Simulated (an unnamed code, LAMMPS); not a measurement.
# Which site? a vacancy of Hg in amorphous Zn20Hg10Se19S11 (60 atoms)

Aim: make a vacancy of Hg at several sites of amorphous Zn20Hg10Se19S11 (60 atoms), relax each, and compare their energies.

Main program and level: unnamed code; Kohn-Sham DFT, RPBE, PAW (set soft_1), plane waves.

## Step 1: The starting structure

The cell holds 60 atoms: 20 Zn, 10 Hg, 19 Se and 11 S. Cell: a = 11.236 Å, b = 11.236 Å, c = 11.236 Å, α = 90.0°, β = 90.0°, γ = 90.0°. 60 atoms (20 Zn, 10 Hg, 19 Se, 11 S) placed at random at 6.05 g/cm³, melted at 2500 K for 10 ps at fixed volume with the Stillinger-Weber II-VI potential (Zhou et al., Phys. Rev. B 88, 085309 (2013)). Quenched from 2500 K to 500 K at 100 K/ps and fixed volume, held 5 ps.

What the set-up can't give: The quench rate of 100 K/ps is many orders above laboratory rates, so the cell is likely richer in defects and strain than a real sample. The network of bonds at the start is that of the classical potential that made the cell, and needn't be the one that DFT or experiment would give. Only the Γ point is sampled, in a cell whose shortest periodic width is 11 Å. The levels lack spin–orbit coupling, which is large for the heavy elements here.

## Step 2: Single point at the start

A single point comes first, to see the forces before anything moves.

The input, input.yaml:

```yaml
crystal:
  lattice:
    - [11.2355, 0.0, 0.0]
    - [0.0, 11.2355, 0.0]
    - [0.0, 0.0, 11.2355]
  atoms:
    - { symbol: Zn, position: [0.72126, 0.05379, 0.45352] }
    - { symbol: Zn, position: [0.99937, 0.64186, 0.57578] }
    - { symbol: Zn, position: [0.36126, 0.0055, 0.28133] }
    - { symbol: Zn, position: [0.46123, 0.94051, 0.49802] }
    - { symbol: Zn, position: [0.41749, 0.78, 0.78477] }
    - { symbol: Zn, position: [0.518, 0.1491, 0.78792] }
    - { symbol: Zn, position: [0.18293, 0.92492, 0.57888] }
    - { symbol: Zn, position: [0.19601, 0.74089, 0.07245] }
    - { symbol: Zn, position: [0.63492, 0.12204, 0.17545] }
    - { symbol: Zn, position: [0.4605, 0.69768, 0.20617] }
    - { symbol: Zn, position: [0.87987, 0.01444, 0.74481] }
    - { symbol: Zn, position: [0.02083, 0.48733, 0.17722] }
    - { symbol: Zn, position: [0.2312, 0.01432, 0.95819] }
    - { symbol: Zn, position: [0.6969, 0.75065, 0.54634] }
    - { symbol: Zn, position: [0.56276, 0.47563, 0.68679] }
    - { symbol: Zn, position: [0.59881, 0.86376, 0.05246] }
    - { symbol: Zn, position: [0.44729, 0.22687, 0.46372] }
    - { symbol: Zn, position: [0.89794, 0.81897, 0.251] }
    - { symbol: Zn, position: [0.34588, 0.3594, 0.15997] }
    - { symbol: Zn, position: [0.06466, 0.31474, 0.84627] }
    - { symbol: Hg, position: [0.21578, 0.42698, 0.75878] }
    - { symbol: Hg, position: [0.78493, 0.66898, 0.87885] }
    - { symbol: Hg, position: [0.94253, 0.12887, 0.03096] }
    - { symbol: Hg, position: [0.11885, 0.04551, 0.28712] }
    - { symbol: Hg, position: [0.80683, 0.35722, 0.54742] }
    - { symbol: Hg, position: [0.08725, 0.28272, 0.48176] }
    - { symbol: Hg, position: [0.35196, 0.59946, 0.46192] }
    - { symbol: Hg, position: [0.65667, 0.45992, 0.30401] }
    - { symbol: Hg, position: [0.45634, 0.51184, 0.00393] }
    - { symbol: Hg, position: [0.75656, 0.39575, 0.02696] }
    - { symbol: Se, position: [0.80042, 0.89732, 0.9254] }
    - { symbol: Se, position: [0.0994, 0.95092, 0.77954] }
    - { symbol: Se, position: [0.96279, 0.47759, 0.951] }
    - { symbol: Se, position: [0.01072, 0.82484, 0.45106] }
    - { symbol: Se, position: [0.73624, 0.3866, 0.76269] }
    - { symbol: Se, position: [0.01568, 0.26423, 0.23562] }
    - { symbol: Se, position: [0.51532, 0.43887, 0.47946] }
    - { symbol: Se, position: [0.27849, 0.63999, 0.89678] }
    - { symbol: Se, position: [0.42962, 0.34095, 0.81761] }
    - { symbol: Se, position: [0.96829, 0.20755, 0.67625] }
    - { symbol: Se, position: [0.01788, 0.69522, 0.78686] }
    - { symbol: Se, position: [0.6062, 0.68683, 0.7296] }
    - { symbol: Se, position: [0.76168, 0.24417, 0.31756] }
    - { symbol: Se, position: [0.20465, 0.23244, 0.00917] }
    - { symbol: Se, position: [0.43379, 0.97159, 0.88341] }
    - { symbol: Se, position: [0.67669, 0.17183, 0.96161] }
    - { symbol: Se, position: [0.1542, 0.49567, 0.53556] }
    - { symbol: Se, position: [0.0393, 0.89434, 0.08906] }
    - { symbol: Se, position: [0.23783, 0.56394, 0.23427] }
    - { symbol: S, position: [0.36759, 0.87086, 0.11565] }
    - { symbol: S, position: [0.5672, 0.10878, 0.5814] }
    - { symbol: S, position: [0.34374, 0.78883, 0.58978] }
    - { symbol: S, position: [0.81692, 0.58341, 0.49329] }
    - { symbol: S, position: [0.25895, 0.11892, 0.49886] }
    - { symbol: S, position: [0.7158, 0.93152, 0.25058] }
    - { symbol: S, position: [0.85031, 0.62169, 0.22964] }
    - { symbol: S, position: [0.83064, 0.9195, 0.55902] }
    - { symbol: S, position: [0.6426, 0.64302, 0.08517] }
    - { symbol: S, position: [0.55839, 0.77831, 0.38988] }
    - { symbol: S, position: [0.46016, 0.2035, 0.25636] }
kpoints:
  mp_grid: { grid: [1, 1, 1] }
hamiltonian:
  xc: rpbe
  pseudopotentials: { kind: paw, paw: { folder: soft_1 } }
scf:
  occupations: { method: fermi_dirac, width: 0.025 }
output:
  forces: true
```

Started as:

```
$ dft run input.yaml --threads 4 --pin off --max-ram 8192MiB --backend cpu --events-out ev --progress --plain --runs-dir out
```

Numbers of over 12 decimals in the logs are rounded to 6 here.

The program printed:

```text
[...]
Pseudopotentials: kind: paw
Pseudopotential: Zn, paw, valence charge 12, recommended cutoff 420 eV (normal), soft_1/Zn.paw
Pseudopotential: Hg, paw, valence charge 20, recommended cutoff 420 eV (normal), soft_1/Hg.paw
Pseudopotential: Se, paw, valence charge 16, recommended cutoff 420 eV (normal), soft_1/Se.paw
Pseudopotential: S, paw, valence charge 6, recommended cutoff 420 eV (normal), soft_1/S.paw
[...]
Crystal: 60 atoms, lattice volume = 1418.330 Å³
Basis set: ecut = 420 eV, 27633 PW (Γ), exchange–correlation on 160×160×160 points (8 copies of the dense FFT grid, shifted against one another)
Bands: 465, of which v1, the nominal top of the filled ones, is band 405 counted from 1 (404 counted from 0)
Symmetry: 1 space group operations
Space group: P1 (ITA 1), of the structure as read, at distance tolerance 1.1e-4 Å
k-points: 1
[...]
Initial density: superposition of atomic densities (chi_scale 0.1, normalization cell, long waves kept (reshape's long-wave potential 0.66 eV rms))
Initial wavefunctions: pseudopotential atomic-orbital guess
[...]
SCF iter   1: F=—  HF=-318811.154294 eV  |F-HF|=—  |Δ(HF+E_count)|=         —  Δρ=5.94e-2  dr2=1.57e2  ethr=3.10e-3  ⟨swp⟩=7.0  Hψ=1996  notcnv=0
preconditioner: auto → LDOS  [insulator: Δε(μ)=0.092 eV  Ē_g=10.084 eV  σ=0.025 eV  W_gap=0.73  n_scr=364 (ndim 8)  ℏωp=22.9 eV  f_vac=0.062  D(μ)=19.03/eV (n_scr^D=80)  ε∞_Penn≈6.2  β→1.0]
[...]
SCF iter  19: F=—  HF=-318789.216756 eV  |F-HF|=—  |Δ(HF+E_count)|=   3.29e-8  Δρ=2.38e-6  dr2=1.45e-7  ethr=4.63e-11  ⟨swp⟩=2.0  Hψ=660  notcnv=0  defer=44
SCF iter  20: F=-318789.216755 eV  HF=-318789.216755 eV  |F-HF|=6.08e-8  |Δ(HF+E_count)|=   6.29e-9  Δρ=1.53e-6  dr2=6.95e-8  ethr=1.23e-11  ⟨swp⟩=3.0  Hψ=1146  notcnv=0
SCF 1 converged in 20 iterations: F = -318789.216755 eV  dr2 = 6.95e-8
[...]
SCF converged after 20 iterations
Free energy (F): -318789.216755 eV
Harris-Foulkes:  -318789.216755 eV  (|F-HF|=6.08e-8)
Internal energy: -318789.131111 eV  (E = F + TS)
E sigma→0 (E₀):  -318789.173933 eV
Entropy (-TS):   -0.085644 eV (-1.427 meV/atom)
Fermi energy:    7.875800 eV
--- Per-component energies (eV) ---
[...]
Σ components = -318789.216755   (vs F -318789.216755, Δ=0.00e0)
--- Forces (eV/Å), atoms counted from 1 ---
  atom   1  Zn     0.17056767     0.27398087    -0.97817544
  atom   2  Zn    -0.51656695     0.01159334     0.23309093
  atom   3  Zn    -0.17302016     0.33252790    -0.46046606
  atom   4  Zn     0.12116795    -0.54951781     0.35070962
[...]
atom  60  S     -0.82516537    -0.65270184    -0.20775509
  max |Σ_I F_I| component: 7.17e-5 eV/Å
```

It took 57 s on 4 threads of Arm Neoverse N1, shared host; peak memory 2.3 GiB.

The r.m.s. force at the start is 0.52 eV/Å.

## Step 3: Relaxation

With the cell held, the atoms are moved downhill towards a nearby minimum.

The input, input.yaml:

```yaml
crystal:
  lattice:
    - [11.2355, 0.0, 0.0]
    - [0.0, 11.2355, 0.0]
    - [0.0, 0.0, 11.2355]
  atoms:
    [... the 60 atom lines of step 2 ...]
kpoints:
  mp_grid: { grid: [1, 1, 1] }
hamiltonian:
  xc: rpbe
  pseudopotentials: { kind: paw, paw: { folder: soft_1 } }
scf:
  occupations: { method: fermi_dirac, width: 0.025 }
output:
  forces: true
relax:
  f_tol: 0.05
  max_steps: 120
```

The program printed:

```text
[...]
Crystal: 60 atoms, lattice volume = 1418.330 Å³
Basis set: ecut = 420 eV, 27633 PW (Γ), exchange–correlation on 160×160×160 points (8 copies of the dense FFT grid, shifted against one another)
Bands: 486, of which v1, the nominal top of the filled ones, is band 405 counted from 1 (404 counted from 0)
Symmetry: 1 space group operations
[...]
k-points: 1
[...]
SCF iter   1: F=—  HF=-318811.150765 eV  |F-HF|=—  |Δ(HF+E_count)|=         —  Δρ=5.94e-2  dr2=1.57e2  ethr=3.10e-3  ⟨swp⟩=6.0  Hψ=1991  notcnv=0  defer=47
[...]
SCF iter  13: F=—  HF=-318789.216774 eV  |F-HF|=—  |Δ(HF+E_count)|=   4.72e-5  Δρ=6.14e-5  dr2=1.26e-4  ethr=4.75e-8  ⟨swp⟩=2.0  Hψ=692  notcnv=0  defer=65
SCF iter  14: F=-318789.216724 eV  HF=-318789.216762 eV  |F-HF|=3.76e-5  |Δ(HF+E_count)|=   1.20e-5  Δρ=4.20e-5  dr2=4.25e-5  ethr=7.72e-9  ⟨swp⟩=2.0  Hψ=1504  notcnv=0
SCF 1 converged in 14 iterations: F = -318789.216724 eV  dr2 = 4.25e-5
[...]
relax step   1: F+E_penalty+E_count = -318789.21672439 eV  Δ(F+E_penalty+E_count) = +0.000e0 eV  max|allowed force component| = 1.787e0 eV/Å  Δτ_max = 0.0000 Å  (14 SCF iters, dr2 threshold 6.25e-5 eV, accepted)
[...]
relax step   2: F+E_penalty+E_count = -318792.43724970 eV  Δ(F+E_penalty+E_count) = -3.221e0 eV  max|allowed force component| = 9.696e-1 eV/Å  Δτ_max = 0.1934 Å  (8 SCF iters, dr2 threshold 1.00e-4 eV, accepted)
[...]
relax step   3: F+E_penalty+E_count = -318793.99761858 eV  Δ(F+E_penalty+E_count) = -1.560e0 eV  max|allowed force component| = 4.228e-1 eV/Å  Δτ_max = 0.1949 Å  (9 SCF iters, dr2 threshold 5.88e-5 eV, accepted)
relax step   4: F+E_penalty+E_count = -318794.89406229 eV  Δ(F+E_penalty+E_count) = -8.964e-1 eV  max|allowed force component| = 6.880e-1 eV/Å  Δτ_max = 0.1978 Å  (9 SCF iters, dr2 threshold 3.40e-5 eV, accepted)
relax step   5: F+E_penalty+E_count = -318795.50717264 eV  Δ(F+E_penalty+E_count) = -6.131e-1 eV  max|allowed force component| = 6.370e-1 eV/Å  Δτ_max = 0.1949 Å  (8 SCF iters, dr2 threshold 9.00e-5 eV, accepted)
relax step   6: F+E_penalty+E_count = -318796.15997059 eV  Δ(F+E_penalty+E_count) = -6.528e-1 eV  max|allowed force component| = 5.547e-1 eV/Å  Δτ_max = 0.1952 Å  (7 SCF iters, dr2 threshold 1.00e-4 eV, accepted)
relax step   7: F+E_penalty+E_count = -318796.58658825 eV  Δ(F+E_penalty+E_count) = -4.266e-1 eV  max|allowed force component| = 7.925e-1 eV/Å  Δτ_max = 0.1967 Å  (6 SCF iters, dr2 threshold 1.00e-4 eV, accepted)
relax step   8: F+E_penalty+E_count = -318796.95479550 eV  Δ(F+E_penalty+E_count) = -3.682e-1 eV  max|allowed force component| = 5.759e-1 eV/Å  Δτ_max = 0.1923 Å  (6 SCF iters, dr2 threshold 1.00e-4 eV, accepted)
relax step   9: F+E_penalty+E_count = -318797.22513746 eV  Δ(F+E_penalty+E_count) = -2.703e-1 eV  max|allowed force component| = 1.810e-1 eV/Å  Δτ_max = 0.1913 Å  (6 SCF iters, dr2 threshold 1.00e-4 eV, accepted)
relax step  10: F+E_penalty+E_count = -318797.44999356 eV  Δ(F+E_penalty+E_count) = -2.249e-1 eV  max|allowed force component| = 1.880e-1 eV/Å  Δτ_max = 0.1952 Å  (9 SCF iters, dr2 threshold 3.24e-6 eV, accepted)
relax step  11: F+E_penalty+E_count = -318797.68046162 eV  Δ(F+E_penalty+E_count) = -2.305e-1 eV  max|allowed force component| = 2.352e-1 eV/Å  Δτ_max = 0.1952 Å  (9 SCF iters, dr2 threshold 3.49e-6 eV, accepted)
relax step  12: F+E_penalty+E_count = -318797.89129931 eV  Δ(F+E_penalty+E_count) = -2.108e-1 eV  max|allowed force component| = 3.231e-1 eV/Å  Δτ_max = 0.1987 Å  (6 SCF iters, dr2 threshold 5.53e-5 eV, accepted)
relax step  13: F+E_penalty+E_count = -318798.08304620 eV  Δ(F+E_penalty+E_count) = -1.917e-1 eV  max|allowed force component| = 3.505e-1 eV/Å  Δτ_max = 0.1948 Å  (6 SCF iters, dr2 threshold 1.00e-4 eV, accepted)
relax step  14: F+E_penalty+E_count = -318798.26272770 eV  Δ(F+E_penalty+E_count) = -1.797e-1 eV  max|allowed force component| = 3.230e-1 eV/Å  Δτ_max = 0.1947 Å  (6 SCF iters, dr2 threshold 1.00e-4 eV, accepted)
relax step  15: F+E_penalty+E_count = -318798.42083797 eV  Δ(F+E_penalty+E_count) = -1.581e-1 eV  max|allowed force component| = 1.562e-1 eV/Å  Δτ_max = 0.1924 Å  (6 SCF iters, dr2 threshold 8.86e-5 eV, accepted)
relax step  16: F+E_penalty+E_count = -318798.60363939 eV  Δ(F+E_penalty+E_count) = -1.828e-1 eV  max|allowed force component| = 1.814e-1 eV/Å  Δτ_max = 0.2000 Å  (8 SCF iters, dr2 threshold 5.70e-6 eV, accepted)
relax step  17: F+E_penalty+E_count = -318798.72694461 eV  Δ(F+E_penalty+E_count) = -1.233e-1 eV  max|allowed force component| = 1.839e-1 eV/Å  Δτ_max = 0.1943 Å  (8 SCF iters, dr2 threshold 7.69e-6 eV, accepted)
relax step  18: F+E_penalty+E_count = -318798.80172493 eV  Δ(F+E_penalty+E_count) = -7.478e-2 eV  max|allowed force component| = 1.498e-1 eV/Å  Δτ_max = 0.1937 Å  (7 SCF iters, dr2 threshold 3.38e-5 eV, accepted)
relax step  19: F+E_penalty+E_count = -318798.87625555 eV  Δ(F+E_penalty+E_count) = -7.453e-2 eV  max|allowed force component| = 1.719e-1 eV/Å  Δτ_max = 0.1687 Å  (8 SCF iters, dr2 threshold 1.49e-5 eV, accepted)
relax step  20: F+E_penalty+E_count = -318798.98213144 eV  Δ(F+E_penalty+E_count) = -1.059e-1 eV  max|allowed force component| = 2.332e-1 eV/Å  Δτ_max = 0.1951 Å  (7 SCF iters, dr2 threshold 1.96e-5 eV, accepted)
relax step  21: F+E_penalty+E_count = -318799.12004940 eV  Δ(F+E_penalty+E_count) = -1.379e-1 eV  max|allowed force component| = 2.872e-1 eV/Å  Δτ_max = 0.1962 Å  (6 SCF iters, dr2 threshold 5.44e-5 eV, accepted)
relax step  22: F+E_penalty+E_count = -318799.27832314 eV  Δ(F+E_penalty+E_count) = -1.583e-1 eV  max|allowed force component| = 2.929e-1 eV/Å  Δτ_max = 0.1965 Å  (6 SCF iters, dr2 threshold 8.25e-5 eV, accepted)
relax step  23: F+E_penalty+E_count = -318799.42849552 eV  Δ(F+E_penalty+E_count) = -1.502e-1 eV  max|allowed force component| = 1.843e-1 eV/Å  Δτ_max = 0.1952 Å  (6 SCF iters, dr2 threshold 8.58e-5 eV, accepted)
relax step  24: F+E_penalty+E_count = -318799.54613143 eV  Δ(F+E_penalty+E_count) = -1.176e-1 eV  max|allowed force component| = 1.627e-1 eV/Å  Δτ_max = 0.2000 Å  (8 SCF iters, dr2 threshold 1.34e-5 eV, accepted)
[...]
relax step  34: F+E_penalty+E_count = -318800.97822206 eV  Δ(F+E_penalty+E_count) = -8.849e-2 eV  max|allowed force component| = 2.928e-1 eV/Å  Δτ_max = 0.1953 Å  (10 SCF iters, accepted)
relax step  35: F+E_penalty+E_count = -318801.07540406 eV  Δ(F+E_penalty+E_count) = -9.718e-2 eV  max|allowed force component| = 1.845e-1 eV/Å  Δτ_max = 0.1946 Å  (7 SCF iters, dr2 threshold 7.60e-6 eV, accepted)
relax step  36: F+E_penalty+E_count = -318801.19659493 eV  Δ(F+E_penalty+E_count) = -1.212e-1 eV  max|allowed force component| = 1.630e-1 eV/Å  Δτ_max = 0.1952 Å  (7 SCF iters, dr2 threshold 1.35e-5 eV, accepted)
relax step  37: F+E_penalty+E_count = -318801.27453332 eV  Δ(F+E_penalty+E_count) = -7.794e-2 eV  max|allowed force component| = 1.269e-1 eV/Å  Δτ_max = 0.1959 Å  (7 SCF iters, dr2 threshold 1.06e-5 eV, accepted)
relax step  38: F+E_penalty+E_count = -318801.32857734 eV  Δ(F+E_penalty+E_count) = -5.404e-2 eV  max|allowed force component| = 2.027e-1 eV/Å  Δτ_max = 0.2000 Å  (8 SCF iters, dr2 threshold 9.74e-6 eV, accepted)
relax step  39: F+E_penalty+E_count = -318801.35050369 eV  Δ(F+E_penalty+E_count) = -2.193e-2 eV  max|allowed force component| = 8.703e-2 eV/Å  Δτ_max = 0.0688 Å  (6 SCF iters, dr2 threshold 2.49e-5 eV, accepted)
relax step  40: F+E_penalty+E_count = -318801.36338552 eV  Δ(F+E_penalty+E_count) = -1.288e-2 eV  max|allowed force component| = 6.587e-2 eV/Å  Δτ_max = 0.0464 Å  (9 SCF iters, accepted)
relax step  41: F+E_penalty+E_count = -318801.37865175 eV  Δ(F+E_penalty+E_count) = -1.527e-2 eV  max|allowed force component| = 8.243e-2 eV/Å  Δτ_max = 0.1265 Å  (10 SCF iters, accepted)
relax step  42: F+E_penalty+E_count = -318801.39348693 eV  Δ(F+E_penalty+E_count) = -1.484e-2 eV  max|allowed force component| = 9.695e-2 eV/Å  Δτ_max = 0.1918 Å  (8 SCF iters, dr2 threshold 3.89e-6 eV, accepted)
relax step  43: F+E_penalty+E_count = -318801.40224056 eV  Δ(F+E_penalty+E_count) = -8.754e-3 eV  max|allowed force component| = 7.354e-2 eV/Å  Δτ_max = 0.1790 Å  (7 SCF iters, dr2 threshold 9.40e-6 eV, accepted)
relax step  44: F+E_penalty+E_count = -318801.40838056 eV  Δ(F+E_penalty+E_count) = -6.140e-3 eV  max|allowed force component| = 8.271e-2 eV/Å  Δτ_max = 0.0632 Å  (6 SCF iters, dr2 threshold 3.11e-6 eV, accepted)
relax step  45: F+E_penalty+E_count = -318801.38852534 eV  Δ(F+E_penalty+E_count) = +1.986e-2 eV  max|allowed force component| = 1.296e-1 eV/Å  Δτ_max = 0.2000 Å  (8 SCF iters, dr2 threshold 3.94e-6 eV, rejected (line search))
[...]
relax step  46: F+E_penalty+E_count = -318801.41741554 eV  Δ(F+E_penalty+E_count) = -9.035e-3 eV  max|allowed force component| = 2.455e-2 eV/Å  Δτ_max = 0.0976 Å  (10 SCF iters, accepted)
SCF converged after 10 iterations
Free energy (F): -318801.417416 eV
[...]
Internal energy: -318801.417416 eV  (E = F + TS)
E sigma→0 (E₀):  -318801.417416 eV
Fermi energy:    7.749360 eV
[...]
Σ components = -318801.417416   (vs F -318801.417416, Δ=0.00e0)
--- Forces (eV/Å), atoms counted from 1 ---
  atom   1  Zn    -0.00379961    -0.01049142     0.00021674
  atom   2  Zn    -0.00788453    -0.00930415    -0.00149933
  atom   3  Zn    -0.00069578    -0.01308911    -0.00883701
  atom   4  Zn    -0.00831838     0.00085777    -0.00614596
[...]
atom  60  S     -0.00506029     0.01344868    -0.00237650
  max |Σ_I F_I| component: 6.05e-5 eV/Å
--- Relaxed structure (46 steps of the walk, 45 accepted, 0 SCFs on fresh bases) ---
  F+E_penalty+E_count = -318801.41741554 eV   max|allowed force component| = 2.455e-2 eV/Å
  atoms:
    - { symbol: Zn, position: [0.752937, 0.012156, 0.420471] }
    - { symbol: Zn, position: [0.989407, 0.614674, 0.630766] }
    - { symbol: Zn, position: [0.294972, 0.031130, 0.295411] }
    - { symbol: Zn, position: [0.480250, 0.864735, 0.494310] }
[...]
- { symbol: S, position: [0.387408, 0.221894, 0.303500] }
```

Run time: 21 min. Hardware: 4 threads; peak memory 2.4 GiB; 81 min of CPU time.

The relaxation converged after 46 steps, 12.2 eV below its start, with a largest force component of 0.025 eV/Å.

(Continued in part 2 of 3.)

[Logs are printed without paths, hosts, clocks, repeated set-up lines and the standing remarks that a program may print on its own settings, such as how far it seeks lower states.]

[Hosts, paths, dates, database ids (printed as entryN), source tags and the programs' standing remarks are cut or masked in the printed files.]
